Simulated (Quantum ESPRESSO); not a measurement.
**BaF2 (Frankdicksonite): phonon frequency against volume, with a fit**

By how much does an optical zone-centre mode of BaF2 (Frankdicksonite) shift under hydrostatic pressure?

Method: DFT LDA, scalar-relativistic, plane waves, PseudoDojo norm-conserving pseudopotentials, in Quantum ESPRESSO 7.5.

### 1. The relaxed structure

It takes space group Fm-3m (No. 225, cubic). Conventional cell: a = 6.060 Å, b = 6.060 Å, c = 6.060 Å, α = 90.00°, β = 90.00°, γ = 90.00°. Nearest to Ba lie 8 F at 2.62 Å. Nearest to F lie 4 Ba at 2.62 Å. Farther neighbours and most contacts between anions are not listed.

This is the cell after its relaxation at this level of theory, not the database cell from which that began.

### 2. Runs at several volumes

The relaxed cell is scaled uniformly; in this structure symmetry fixes all atoms, so nothing has to be relaxed anew. Each volume gets a ground state and a response at Γ. The mode followed is the highest one without the macroscopic field, of symmetry T2g; longitudinal polar modes lie higher. Cutoff 92 Ry, k mesh 8×8×8.

From the response at V/V₀ = 0.94:

The log of the run:

```text
[banners, grids, parts of the stress and lines that vanish by symmetry left out]
Program PHONON v.7.5
     Reading xml data from directory:

[...]
Exchange-correlation= PW
                           (   1   4   0   0   0   0   0)
[...]
kinetic-energy cut-off    =      92.0000  Ry
     charge density cut-off    =     368.0000  Ry
     convergence threshold     =      1.0E-18
[...]
Exchange-correlation= PW
                           (   1   4   0   0   0   0   0)
[...]
q = (   0.0000000   0.0000000   0.0000000 )
     49 Sym.Ops. (with q -> -q+G )
     G cutoff = 1173.0454  (  42087 G-vectors)     FFT grid: ( 50, 50, 50)
     number of k points=    29
[...]
Mode symmetry, O_h (m-3m)  point group:
[...]
Dielectric constant
[...]
End of electric fields calculation
          Dielectric constant in cartesian axis
          (       2.513849096      -0.000000000      -0.000000000 )
          (      -0.000000000       2.513849096       0.000000000 )
          (      -0.000000000       0.000000000       2.513849096 )
          Effective charges (d Force / dE) in cartesian axis without acoustic sum rule applied (asr)
           atom    1  Ba    Mean Z*:        2.66275
      Ex  (        2.66275        0.00000        0.00000 )
      Ey  (       -0.00000        2.66275       -0.00000 )
      Ez  (        0.00000       -0.00000        2.66275 )
           atom    2  F     Mean Z*:       -1.33154
      Ex  (       -1.33154        0.00000       -0.00000 )
      Ey  (        0.00000       -1.33154       -0.00000 )
      Ez  (        0.00000        0.00000       -1.33154 )
           atom    3  F     Mean Z*:       -1.33154
      Ex  (       -1.33154        0.00000        0.00000 )
      Ey  (        0.00000       -1.33154       -0.00000 )
      Ez  (        0.00000       -0.00000       -1.33154 )
          Effective charges Sum: Mean:       -0.00032
[...]
Effective charges (d Force / dE) in cartesian axis with asr applied:
           atom    1  Ba    Mean Z*:        2.66286
[...]
atom    2  F     Mean Z*:       -1.33143
[...]
atom    3  F     Mean Z*:       -1.33143
[...]
Representation #   1 modes #   1   2   3
[...]
End of self-consistent calculation
     Convergence has been achieved
     Representation #   2 modes #   4   5   6
[...]
End of self-consistent calculation
     Convergence has been achieved
     Representation #   3 modes #   7   8   9
[...]
End of self-consistent calculation
     Convergence has been achieved
[...]
Dielectric constant in cartesian axis
          (       2.513849096      -0.000000000      -0.000000000 )
          (      -0.000000000       2.513849096       0.000000000 )
          (      -0.000000000       0.000000000       2.513849096 )
          Effective charges (d Force / dE) in cartesian axis without acoustic sum rule applied (asr)
           atom    1  Ba    Mean Z*:        2.66275
      Ex  (        2.66275        0.00000        0.00000 )
      Ey  (       -0.00000        2.66275       -0.00000 )
      Ez  (        0.00000       -0.00000        2.66275 )
           atom    2  F     Mean Z*:       -1.33154
      Ex  (       -1.33154        0.00000       -0.00000 )
      Ey  (        0.00000       -1.33154       -0.00000 )
      Ez  (        0.00000        0.00000       -1.33154 )
           atom    3  F     Mean Z*:       -1.33154
      Ex  (       -1.33154        0.00000        0.00000 )
      Ey  (        0.00000       -1.33154       -0.00000 )
      Ez  (        0.00000       -0.00000       -1.33154 )
          Effective charges Sum: Mean:       -0.00032
[...]
Effective charges (d Force / dE) in cartesian axis with asr applied:
           atom    1  Ba    Mean Z*:        2.66286
[...]
atom    2  F     Mean Z*:       -1.33143
[...]
atom    3  F     Mean Z*:       -1.33143
[...]
q = (    0.000000000   0.000000000   0.000000000 )
[...]
freq (    1) =       0.027460 [THz] =       0.915953 [cm-1]
     freq (    2) =       0.027460 [THz] =       0.915953 [cm-1]
     freq (    3) =       0.027460 [THz] =       0.915953 [cm-1]
     freq (    4) =       7.049946 [THz] =     235.160871 [cm-1]
     freq (    5) =       7.049946 [THz] =     235.160871 [cm-1]
     freq (    6) =       7.049946 [THz] =     235.160871 [cm-1]
     freq (    7) =       8.609316 [THz] =     287.175883 [cm-1]
     freq (    8) =       8.609316 [THz] =     287.175883 [cm-1]
     freq (    9) =       8.609316 [THz] =     287.175883 [cm-1]
[...]
Mode symmetry, O_h (m-3m)  point group:
     freq (   1-   3) =          0.9  [cm-1]   --> T_1u G_15  G_4- I
     freq (   4-   6) =        235.2  [cm-1]   --> T_1u G_15  G_4- I
     freq (   7-   9) =        287.2  [cm-1]   --> T_2g G_25' G_5+ R

   JOB DONE.
```

One volume, V/V₀ = 1, is held back as a test.

```csv
V/V₀,volume (Å³/atom),pressure (GPa),ω (cm⁻¹)
0.94,17.433,5.11,287.18
0.97,17.989,2.33,272.53
1,18.545,-0.01,held back
1.03,19.102,-1.97,245.76
1.06,19.658,-3.62,233.58
```

### 3. The fit

The mode Grüneisen parameter is γ = −d ln ω / d ln V.

```csv
ln(V/V₀),ln ω
-0.0619,5.6601
-0.0305,5.6077
0.0296,5.5044
0.0583,5.4535
```

A straight line through these points has the slope -1.720, so γ = 1.72; at V/V₀ = 1 it predicts ω = exp(5.5545 + 0.0000) = 258.40 cm⁻¹.

A parabola of pressure against ln V through V/V₀ = 0.97, 1 and 1.03 gives the bulk modulus B = −dP/d ln V = 71 GPa at V₀. With ω₀ from the fitted line the pressure coefficient follows as dω/dP = γ ω₀ / B = 1.72 × 258.4 / 71 = 6.22 cm⁻¹/GPa.

### 4. The run that was held back

The log of the run:

```text
[banners, grids, parts of the stress and lines that vanish by symmetry left out]
[banner, memory and clock lines left out]
Program PHONON v.7.5

[...]
Exchange-correlation= PW
                           (   1   4   0   0   0   0   0)
[...]
kinetic-energy cut-off    =      92.0000  Ry
     charge density cut-off    =     368.0000  Ry
     convergence threshold     =      1.0E-18
[...]
Exchange-correlation= PW
                           (   1   4   0   0   0   0   0)
[...]
q = (   0.0000000   0.0000000   0.0000000 )
     49 Sym.Ops. (with q -> -q+G )
     G cutoff = 1222.4457  (  44735 G-vectors)     FFT grid: ( 50, 50, 50)
     number of k points=    29
[...]
Mode symmetry, O_h (m-3m)  point group:
[...]
Dielectric constant
[...]
End of electric fields calculation
          Dielectric constant in cartesian axis
          (       2.449200150      -0.000000000       0.000000000 )
          (       0.000000000       2.449200150      -0.000000000 )
          (       0.000000000      -0.000000000       2.449200150 )
          Effective charges (d Force / dE) in cartesian axis without acoustic sum rule applied (asr)
           atom    1  Ba    Mean Z*:        2.61733
      Ex  (        2.61733        0.00000       -0.00000 )
      Ey  (        0.00000        2.61733       -0.00000 )
      Ez  (       -0.00000       -0.00000        2.61733 )
           atom    2  F     Mean Z*:       -1.30882
      Ex  (       -1.30882        0.00000        0.00000 )
      Ey  (        0.00000       -1.30882        0.00000 )
      Ez  (        0.00000        0.00000       -1.30882 )
[...]
(       0.000000000      -0.000000000       2.449200150 )
          Effective charges (d Force / dE) in cartesian axis without acoustic sum rule applied (asr)
           atom    1  Ba    Mean Z*:        2.61733
      Ex  (        2.61733        0.00000       -0.00000 )
      Ey  (        0.00000        2.61733       -0.00000 )
      Ez  (       -0.00000       -0.00000        2.61733 )
           atom    2  F     Mean Z*:       -1.30882
      Ex  (       -1.30882        0.00000        0.00000 )
      Ey  (        0.00000       -1.30882        0.00000 )
      Ez  (        0.00000        0.00000       -1.30882 )
           atom    3  F     Mean Z*:       -1.30882
      Ex  (       -1.30882        0.00000       -0.00000 )
      Ey  (       -0.00000       -1.30882       -0.00000 )
      Ez  (       -0.00000       -0.00000       -1.30882 )
          Effective charges Sum: Mean:       -0.00030
[...]
Effective charges (d Force / dE) in cartesian axis with asr applied:
           atom    1  Ba    Mean Z*:        2.61744
[...]
atom    2  F     Mean Z*:       -1.30872
[...]
atom    3  F     Mean Z*:       -1.30872
[...]
q = (    0.000000000   0.000000000   0.000000000 )
[...]
freq (    1) =      -0.043186 [THz] =      -1.440519 [cm-1]
     freq (    2) =      -0.043186 [THz] =      -1.440519 [cm-1]
     freq (    3) =      -0.043186 [THz] =      -1.440519 [cm-1]
     freq (    4) =       6.060514 [THz] =     202.156992 [cm-1]
     freq (    5) =       6.060514 [THz] =     202.156992 [cm-1]
     freq (    6) =       6.060514 [THz] =     202.156992 [cm-1]
     freq (    7) =       7.755982 [THz] =     258.711726 [cm-1]
     freq (    8) =       7.755982 [THz] =     258.711726 [cm-1]
     freq (    9) =       7.755982 [THz] =     258.711726 [cm-1]
[...]
Mode symmetry, O_h (m-3m)  point group:
     freq (   1-   3) =         -1.4  [cm-1]   --> T_1u G_15  G_4- I
     freq (   4-   6) =        202.2  [cm-1]   --> T_1u G_15  G_4- I
     freq (   7-   9) =        258.7  [cm-1]   --> T_2g G_25' G_5+ R
```

It gives 258.71 cm⁻¹ against the predicted 258.40 cm⁻¹, a miss of 0.3 cm⁻¹.

### 5. Results

```json
{
 "mode Grüneisen parameter": "1.720",
 "bulk modulus": "71.5 GPa",
 "pressure coefficient": "6.22 cm⁻¹/GPa"
}
```

In words: The highest optical mode of BaF2 (Frankdicksonite) without the LO-TO term stiffens by 6.22 cm⁻¹ a GPa near the relaxed volume, with γ = 1.72. The power law meets all 5 runs within 0.13 %; between neighbouring volumes γ runs from 1.67 to 1.77. Such a coefficient turns a measured shift of this mode into a hydrostatic stress; uniaxial or biaxial stress splits the mode and needs deformation potentials. These are harmonic values at zero temperature for the structure held cubic, which a run at Γ can't show to be stable; the bulk modulus rests on three points.

Wall times in the study that this comes from, which may hold more runs than are used here (LDA, BaF2, 3 atoms, k-mesh 8×8×8, cutoff 92 Ry), all on 4 MPI ranks of Arm Neoverse V1, shared host:

| program | run | runs | wall time |
| --- | --- | --- | --- |
| Quantum ESPRESSO's pw.x | SCF | 5 | 16 to 21 s each |
| Quantum ESPRESSO's ph.x | phonons by linear response | 5 | 6.4 to 9 min each |

Each time is that of one step. Some steps read the files of earlier runs, which need not all be listed here.

[Host names and launcher messages were left out of these logs when they were recorded.]

[Logs are printed without paths, hosts, clocks, repeated set-up lines and the standing remarks that a program may print on its own settings, such as how far it seeks lower states.]

[Hosts, paths, dates, database ids (printed as entryN), source tags and the programs' standing remarks are cut or masked in the printed files.]
